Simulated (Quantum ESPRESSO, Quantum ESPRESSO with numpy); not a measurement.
# BeSe: deformation potentials from strained cells, part 2 of 2

Wanted: volume and shear deformation potentials of BeSe, with elastic constants from the same runs. The cell was relaxed beforehand at this level; its volume lies 0.9 % over that of the starting entry.

Quantum ESPRESSO 7.5; DFT LDA, scalar-relativistic, plane waves, GBRV ultrasoft pseudopotentials.

So far. Step 6 (Ground state of the strained cell: uniform, -1 %): The run ends at a pressure of 2.74 GPa. Step 8 (Ground state of the strained cell: along z, +1 %): The run ends at a pressure of -0.78 GPa.

The database entry behind the starting cell differs from later determinations by our own check (about 1.3 % short), so it need not match the best structure at ambient conditions.

## 10. Ground state of the strained cell: along z, -1 %

The opposite sign, so that central differences cancel the even orders.

The cell differs from the one that the last finished run ended in (a 3.613 → 3.577 Å, b 3.613 → 3.577 Å, α 60.2 → 59.8°, β 60.2 → 59.8°, γ 59.7 → 60.3°).

Contents of scf.in:

```
&control
   calculation = 'scf'
   prefix = 'x'
   outdir = './tmp'
   pseudo_dir = './pseudo'
   tprnfor = .true.
   tstress = .true.
/
&system
   ibrav = 0
   nat = 2
   ntyp = 2
   ecutwfc = 45.0
   ecutrho = 270.0
   occupations = 'fixed'
   nbnd = 7
/
&electrons
   conv_thr = 1.0d-10
   mixing_beta = 0.7
   electron_maxstep = 100
/
ATOMIC_SPECIES
 Be      9.0122  Be.upf
 Se     78.9710  Se.upf
CELL_PARAMETERS angstrom
     0.000000000    2.542290231    2.516867329
     2.542290231    0.000000000    2.516867329
     2.542290231    2.542290231    0.000000000
ATOMIC_POSITIONS crystal
 Be     0.000000000   0.000000000   0.000000000
 Se     0.250000000   0.250000000   0.250000000
K_POINTS automatic
 6 6 6 0 0 0
```

Run with:

```
> OMP_NUM_THREADS=1 mpirun -n 4 pw.x -nk 4 -in scf.in > scf.out
```

What it wrote:

```text
[banner, memory and clock lines left out]
Program PWSCF v.7.5

     Message from routine setup:
     using ibrav=0 with symmetry is DISCOURAGED, use correct ibrav instead

     G-vector sticks info

     bravais-lattice index     =            0
     lattice parameter (alat)  =       6.7603  a.u.
     unit-cell volume          =     219.5519 (a.u.)^3
     number of atoms/cell      =            2
     number of atomic types    =            2
     number of electrons       =        10.00
[...]
atom    2 type  2   force =     0.00000000    0.00000000    0.00000000

     Total force =     0.000000     Total SCF correction =     0.000000

     Computing stress (Cartesian axis) and pressure

          total   stress  (Ry/bohr**3)                   (kbar)     P=        9.08
   0.00004342   0.00000000  -0.00000000            6.39        0.00       -0.00
   0.00000000   0.00004342  -0.00000000            0.00        6.39       -0.00
  -0.00000000  -0.00000000   0.00009840           -0.00       -0.00       14.47

     XML data file, charge density, pseudopotentials, collected wavefunctions
[key lines of the parts left out:]
!    total energy              =     -71.30234660 Ry
convergence has been achieved in   8 iterations
```

It took 3 s on 4 MPI ranks of Arm Neoverse V1, shared host; peak memory 0.25 GiB.

The run ends at a pressure of 0.91 GPa.

## 11. Strained cell: along z, -1 %

Contents of bands.in:

```
&control
  verbosity = 'high'
   calculation = 'bands'
   prefix = 'x'
   outdir = './tmp'
   pseudo_dir = './pseudo'
/
&system
  nbnd = 13
   ibrav = 0
   nat = 2
   ntyp = 2
   ecutwfc = 45.0
   ecutrho = 270.0
   occupations = 'fixed'
/
&electrons
  diago_full_acc = .true.
  diago_thr_init = 1.0d-9
   conv_thr = 1.0d-10
   mixing_beta = 0.7
   electron_maxstep = 100
/
ATOMIC_SPECIES
 Be      9.0122  Be.upf
 Se     78.9710  Se.upf
CELL_PARAMETERS angstrom
     0.000000000    2.542290231    2.516867329
     2.542290231    0.000000000    2.516867329
     2.542290231    2.542290231    0.000000000
ATOMIC_POSITIONS crystal
 Be     0.000000000   0.000000000   0.000000000
 Se     0.250000000   0.250000000   0.250000000
K_POINTS crystal
 4
   0.000000000  0.500000000  0.500000000 1
   0.500000000  0.000000000  0.500000000 1
   0.500000000  0.500000000  0.000000000 1
   0.000000000  0.000000000  0.000000000 1
```

Run with:

```
> OMP_NUM_THREADS=1 mpirun -n 4 pw.x -nk 4 -in bands.in > bands.out
```

What it wrote:

```text
[banner, memory and clock lines left out]
Program PWSCF v.7.5

     Atomic positions and unit cell read from directory:
     ./tmp/x.save/

     Message from routine setup:
     using ibrav=0 with symmetry is DISCOURAGED, use correct ibrav instead

     G-vector sticks info

     bravais-lattice index     =            0
     lattice parameter (alat)  =       6.7603  a.u.
     unit-cell volume          =     219.5519 (a.u.)^3
     number of atoms/cell      =            2
     number of atomic types    =            2
     number of electrons       =        10.00
[...]
17.6596  20.6660  20.6900  22.3801  22.4015

          k = 0.0000 0.7036 0.0000 (  1114 PWs)   bands (ev):

   -92.1388  -6.4915   0.3949   2.9033   2.9200   8.1112   9.8834  17.6516
    17.6596  20.6660  20.6900  22.3801  22.4015

          k = 0.0000 0.0000 0.7107 (  1122 PWs)   bands (ev):

   -92.1388  -6.4490   0.4625   2.8320   2.8320   8.0381   9.7853  17.6726
    17.6726  20.7224  20.7942  22.3501  22.3501

          k = 0.0000 0.0000 0.0000 (  1115 PWs)   bands (ev):

   -92.1389  -8.4175   5.7007   5.7007   5.7564  10.2167  10.6442  10.6643
    10.6643  17.8342  18.3491  18.5875  20.1911

     XML data file, pseudopotentials, collected wavefunctions
```

It took 1.3 s on 4 MPI ranks; peak memory 0.25 GiB; 4.7 s of CPU time.

From the highest filled level of the list; bands 1 to 5 are filled. Levels at the listed points:

```tsv
k1	k2	k3	band 3 (eV)	band 4 (eV)	band 5 (eV)	band 6 (eV)	band 7 (eV)	band 8 (eV)
0	0.5	0.5	-5.362	-2.853	-2.836	2.355	4.127	11.9
0.5	0	0.5	-5.362	-2.853	-2.836	2.355	4.127	11.9
0.5	0.5	0	-5.294	-2.925	-2.925	2.282	4.029	11.92
0	0	0	-0.0557	-0.0557	0	4.46	4.888	4.908
```

## 12. Ground state of the strained cell: shear along [111], +1 %

A shear along [111] gives the trigonal potential and C44. The ions follow it, since the sublattices can shift against each other.

The cell differs from the one that the last finished run ended in (a 3.577 → 3.632 Å, b 3.577 → 3.632 Å, c 3.595 → 3.632 Å, α 59.8 → 58.7°, β 59.8 → 58.7°, γ 60.3 → 58.7°).

Contents of relax.in:

```
&control
   calculation = 'relax'
   prefix = 'x'
   outdir = './tmp'
   pseudo_dir = './pseudo'
   tprnfor = .true.
   tstress = .true.
   forc_conv_thr = 1.5d-04
   etot_conv_thr = 1.0d-06
   nstep = 40
/
&system
   ibrav = 0
   nat = 2
   ntyp = 2
   ecutwfc = 45.0
   ecutrho = 270.0
   occupations = 'fixed'
   nbnd = 7
/
&electrons
   conv_thr = 1.0d-10
   mixing_beta = 0.7
   electron_maxstep = 100
/
&ions
/
ATOMIC_SPECIES
 Be      9.0122  Be.upf
 Se     78.9710  Se.upf
CELL_PARAMETERS angstrom
     0.050845805    2.567713133    2.567713133
     2.567713133    0.050845805    2.567713133
     2.567713133    2.567713133    0.050845805
ATOMIC_POSITIONS crystal
 Be     0.000000000   0.000000000   0.000000000
 Se     0.250000000   0.250000000   0.250000000
K_POINTS automatic
 6 6 6 0 0 0
```

Run with:

```
> OMP_NUM_THREADS=1 mpirun -n 4 pw.x -nk 4 -in relax.in > relax.out
```

What it wrote:

```text
[banner, memory and clock lines left out]
Program PWSCF v.7.5

     Message from routine setup:
     using ibrav=0 with symmetry is DISCOURAGED, use correct ibrav instead

     G-vector sticks info

     bravais-lattice index     =            0
     lattice parameter (alat)  =       6.8628  a.u.
     unit-cell volume          =     221.7035 (a.u.)^3
     number of atoms/cell      =            2
     number of atomic types    =            2
     number of electrons       =        10.00
[...]
Gradient error          =      7.0E-07 Ry/Bohr

     bfgs converged in   5 scf cycles and   4 bfgs steps
     (criteria: energy <  1.0E-06 Ry, force <  1.5E-04 Ry/Bohr)

     End of BFGS Geometry Optimization

     Final energy             =     -71.3018235122 Ry

     File ./tmp/x.bfgs deleted, as requested
Begin final coordinates

ATOMIC_POSITIONS (crystal)
Be               0.0011268638        0.0011268638        0.0011268638
Se               0.2488731362        0.2488731362        0.2488731362
End final coordinates

     XML data file, charge density, pseudopotentials, collected wavefunctions
[key lines of the parts left out:]
!    total energy              =     -71.30182351 Ry
convergence has been achieved in   4 iterations
```

It took 7.7 s on 4 MPI ranks; peak memory 0.25 GiB; 30 s of CPU time.

The relaxation ends 0.8 meV an atom lower, with a largest force of 3.1e-5 eV/Å.

## 13. Strained cell: shear along [111], +1 %

bands.in, as its differences from that of step 11:

```diff
@@ -27,8 +27,8 @@
 CELL_PARAMETERS angstrom
-     0.000000000    2.542290231    2.516867329
-     2.542290231    0.000000000    2.516867329
-     2.542290231    2.542290231    0.000000000
+     0.050845805    2.567713133    2.567713133
+     2.567713133    0.050845805    2.567713133
+     2.567713133    2.567713133    0.050845805
 ATOMIC_POSITIONS crystal
- Be     0.000000000   0.000000000   0.000000000
- Se     0.250000000   0.250000000   0.250000000
+ Be     0.001126864   0.001126864   0.001126864
+ Se     0.248873136   0.248873136   0.248873136
 K_POINTS crystal
```

Run with:

```
> OMP_NUM_THREADS=1 mpirun -n 4 pw.x -nk 4 -in bands.in > bands.out
```

What it wrote:

```text
[banner, memory and clock lines left out]
Program PWSCF v.7.5

     Atomic positions and unit cell read from directory:
     ./tmp/x.save/

     Message from routine setup:
     using ibrav=0 with symmetry is DISCOURAGED, use correct ibrav instead

     G-vector sticks info

     bravais-lattice index     =            0
     lattice parameter (alat)  =       6.8628  a.u.
     unit-cell volume          =     221.7035 (a.u.)^3
     number of atoms/cell      =            2
     number of atomic types    =            2
     number of electrons       =        10.00
[...]
17.4689  20.4771  20.5028  22.1357  22.2103

          k =-0.0071 0.7144-0.0071 (  1126 PWs)   bands (ev):

   -92.2801  -6.5601   0.3527   2.6841   2.9363   7.9791   9.7568  17.3906
    17.4689  20.4771  20.5028  22.1357  22.2103

          k =-0.0071-0.0071 0.7144 (  1126 PWs)   bands (ev):

   -92.2801  -6.5601   0.3527   2.6841   2.9363   7.9791   9.7568  17.3906
    17.4689  20.4771  20.5028  22.1357  22.2103

          k = 0.0000 0.0000 0.0000 (  1135 PWs)   bands (ev):

   -92.2802  -8.4682   5.4326   5.6904   5.6904   9.8339  10.5042  10.6677
    10.6677  17.6758  18.3305  18.3305  20.0596

     XML data file, pseudopotentials, collected wavefunctions
```

It took 1.3 s on 4 MPI ranks; peak memory 0.25 GiB.

From the highest filled level of the list; bands 1 to 5 are filled. Levels at the listed points:

```tsv
k1	k2	k3	band 3 (eV)	band 4 (eV)	band 5 (eV)	band 6 (eV)	band 7 (eV)	band 8 (eV)
0	0.5	0.5	-5.338	-3.006	-2.754	2.289	4.066	11.7
0.5	0	0.5	-5.338	-3.006	-2.754	2.289	4.066	11.7
0.5	0.5	0	-5.338	-3.006	-2.754	2.289	4.066	11.7
0	0	0	-0.2578	0	0	4.144	4.814	4.977
```

## 14. Ground state of the strained cell: shear along [111], -1 %

The same strain reversed: the difference of the two runs gives the linear term.

The cell differs from the one that the last finished run ended in (a 3.632 → 3.560 Å, b 3.632 → 3.560 Å, c 3.632 → 3.560 Å, α 58.7 → 61.3°, β 58.7 → 61.3°, γ 58.7 → 61.3°).

relax.in, as its differences from that of step 12:

```diff
@@ -31,5 +31,5 @@
 CELL_PARAMETERS angstrom
-     0.050845805    2.567713133    2.567713133
-     2.567713133    0.050845805    2.567713133
-     2.567713133    2.567713133    0.050845805
+    -0.050845805    2.516867329    2.516867329
+     2.516867329   -0.050845805    2.516867329
+     2.516867329    2.516867329   -0.050845805
 ATOMIC_POSITIONS crystal
```

Run with:

```
> OMP_NUM_THREADS=1 mpirun -n 4 pw.x -nk 4 -in relax.in > relax.out
```

What it wrote:

```text
[banner, memory and clock lines left out]
Program PWSCF v.7.5

     Message from routine setup:
     using ibrav=0 with symmetry is DISCOURAGED, use correct ibrav instead

     G-vector sticks info

     bravais-lattice index     =            0
     lattice parameter (alat)  =       6.7270  a.u.
     unit-cell volume          =     221.7026 (a.u.)^3
     number of atoms/cell      =            2
     number of atomic types    =            2
     number of electrons       =        10.00
[...]
Gradient error          =      4.9E-07 Ry/Bohr

     bfgs converged in   5 scf cycles and   4 bfgs steps
     (criteria: energy <  1.0E-06 Ry, force <  1.5E-04 Ry/Bohr)

     End of BFGS Geometry Optimization

     Final energy             =     -71.3018225143 Ry

     File ./tmp/x.bfgs deleted, as requested
Begin final coordinates

ATOMIC_POSITIONS (crystal)
Be              -0.0013020811       -0.0013020811       -0.0013020811
Se               0.2513020811        0.2513020811        0.2513020811
End final coordinates

     XML data file, charge density, pseudopotentials, collected wavefunctions
[key lines of the parts left out:]
!    total energy              =     -71.30182251 Ry
convergence has been achieved in   4 iterations
```

Elapsed: 7.6 s, on 4 MPI ranks; peak memory 0.25 GiB.

The relaxation ends 1.1 meV an atom lower, with a largest force of 2.2e-5 eV/Å.

## 15. Strained cell: shear along [111], -1 %

bands.in, as its differences from that of step 13:

```diff
@@ -27,8 +27,8 @@
 CELL_PARAMETERS angstrom
-     0.050845805    2.567713133    2.567713133
-     2.567713133    0.050845805    2.567713133
-     2.567713133    2.567713133    0.050845805
+    -0.050845805    2.516867329    2.516867329
+     2.516867329   -0.050845805    2.516867329
+     2.516867329    2.516867329   -0.050845805
 ATOMIC_POSITIONS crystal
- Be     0.001126864   0.001126864   0.001126864
- Se     0.248873136   0.248873136   0.248873136
+ Be    -0.001302081  -0.001302081  -0.001302081
+ Se     0.251302081   0.251302081   0.251302081
 K_POINTS crystal
```

Run with:

```
> OMP_NUM_THREADS=1 mpirun -n 4 pw.x -nk 4 -in bands.in > bands.out
```

What it wrote:

```text
[banner, memory and clock lines left out]
Program PWSCF v.7.5

     Atomic positions and unit cell read from directory:
     ./tmp/x.save/

     Message from routine setup:
     using ibrav=0 with symmetry is DISCOURAGED, use correct ibrav instead

     G-vector sticks info

     bravais-lattice index     =            0
     lattice parameter (alat)  =       6.7270  a.u.
     unit-cell volume          =     221.7026 (a.u.)^3
     number of atoms/cell      =            2
     number of atomic types    =            2
     number of electrons       =        10.00
[...]
17.5082  20.4109  20.5679  22.0844  22.2592

          k = 0.0071 0.7002 0.0071 (  1138 PWs)   bands (ev):

   -92.2804  -6.5599   0.3531   2.6764   2.9443   7.9780   9.7579  17.3539
    17.5082  20.4109  20.5679  22.0844  22.2592

          k = 0.0071 0.0071 0.7002 (  1138 PWs)   bands (ev):

   -92.2804  -6.5599   0.3531   2.6764   2.9443   7.9780   9.7579  17.3539
    17.5082  20.4109  20.5679  22.0844  22.2592

          k = 0.0000 0.0000 0.0000 (  1151 PWs)   bands (ev):

   -92.2804  -8.4680   5.5241   5.5241   5.7649   9.9218  10.4273  10.4273
    10.8975  17.6763  18.3305  18.3305  20.1002

     XML data file, pseudopotentials, collected wavefunctions
```

Elapsed: 1.3 s, on 4 MPI ranks; peak memory 0.25 GiB; 4.7 s of CPU time.

From the highest filled level of the list; bands 1 to 5 are filled. Levels at the listed points:

```tsv
k1	k2	k3	band 3 (eV)	band 4 (eV)	band 5 (eV)	band 6 (eV)	band 7 (eV)	band 8 (eV)
0	0.5	0.5	-5.412	-3.088	-2.821	2.213	3.993	11.59
0.5	0	0.5	-5.412	-3.088	-2.821	2.213	3.993	11.59
0.5	0.5	0	-5.412	-3.088	-2.821	2.213	3.993	11.59
0	0	0	-0.2408	-0.2408	0	4.157	4.662	4.662
```

## 16. Deformation potentials

Levels of different cells share no zero. Differences between bands need none; single edges are taken against the potential at the nuclei and a deep semicore band.

This step: DFT LDA, scalar-relativistic, plane waves, GBRV ultrasoft pseudopotentials (Quantum ESPRESSO with numpy post-processing).

This step gave:

* bulk modulus: 84.4 GPa
* conduction volume potential: 4.543 eV, from the deepest semicore band
* valence volume potential: 2.327 eV, from the deepest semicore band
* C11: 138.5 GPa
* C12: 57 GPa
* C44: 70.7 GPa
* shear deformation potential b: -1.865 eV (Bir-Pikus, valence band at Γ)
* shear deformation potential d: -4.798 eV (Bir-Pikus, valence band at Γ)
* Ξu of the X valleys: 7.204 eV, Herring-Vogt Xi_u of that conduction valley
* effective acoustic potentials: 6.66, 6.85 eV, electrons and holes, as the scattering model takes them: the volume part, with a shear part where a uniaxial potential or b and d were obtained; below cubic symmetry the r.m.s. over the strain directions that were run, each counted once
* volume deformation potential of the gap: 2.216 eV, dE_gap/dlnV
* pressure coefficient of the gap: -26.3 meV/GPa

Central differences at +-0.01; hydro per unit volume strain; trig: xy = yz = xz; mean over a degenerate set; potential at the nuclei: smooth potential under a Gaussian of 0.2 Å, mean over atoms; neither reference gives absolute potentials. Deformation, by row:

```tsv
strain	band	point	kx (Å⁻¹)	ky (Å⁻¹)	kz (Å⁻¹)	dE/d(strain), from the electrostatic potential at the nuclei (eV)	the same from the deepest semicore band (eV)	lowest branch less the mean (eV)	highest branch less the mean (eV)
hydro	conduction	X	-1.236	0	0	2.963	4.543	-	-
hydro	valence	Γ	0	0	0	0.747	2.327	0	0
zz	conduction	X	-1.236	0	0	0.561	2.144	-	-
zz	conduction	X	0	0	-1.236	7.766	9.349	-	-
zz	valence	Γ	0	0	0	0.749	2.332	-3.731	1.865
trig	conduction	X	-1.236	0	0	0.047	0.043	-	-
trig	valence	Γ	0	0	0	-0.002	-0.006	-16.62	8.31
```

One per cent more volume, by uniform scaling, moves the gap of 2.39 eV by +22 meV.

## 17. What came out

| Property | Result |
| --- | --- |
| bulk modulus | 84.4 GPa |
| conduction volume potential | 4.543 eV, from the deepest semicore band |
| valence volume potential | 2.327 eV, from the deepest semicore band |
| C11 | 138.5 GPa |
| C12 | 57 GPa |
| C44 | 70.7 GPa |
| shear deformation potential b | -1.865 eV (Bir-Pikus, valence band at Γ) |
| shear deformation potential d | -4.798 eV (Bir-Pikus, valence band at Γ) |
| Ξu of the X valleys | 7.204 eV, Herring-Vogt Xi_u of that conduction valley |
| effective acoustic potentials | 6.66, 6.85 eV, electrons and holes, as the scattering model takes them: the volume part, with a shear part where a uniaxial potential or b and d were obtained; below cubic symmetry the r.m.s. over the strain directions that were run, each counted once |
| volume deformation potential of the gap | 2.216 eV, dE_gap/dlnV |
| pressure coefficient of the gap | -26.3 meV/GPa |

**Reading.** The gap changes by 2.22 eV per unit of uniform volume strain, and by -26 meV per GPa of hydrostatic pressure. Uniform shrinking of the cell narrows the gap. A stretch along a cube axis splits the equivalent conduction valleys, which repopulates them and changes the conductivity mass. Differences between bands need no reference. Shifts of a single edge depend on the reference, and neither one used here is absolute. Spin–orbit coupling is left out, which can shift and split bands of the heavier elements.

[Launcher and loader lines and one remark on files are left out of these logs.]

[Logs are printed without paths, hosts, clocks, repeated set-up lines and the standing remarks that a program may print on its own settings, such as how far it seeks lower states.]

[Hosts, paths, dates, database ids (printed as entryN), source tags and the programs' standing remarks are cut or masked in the printed files.]
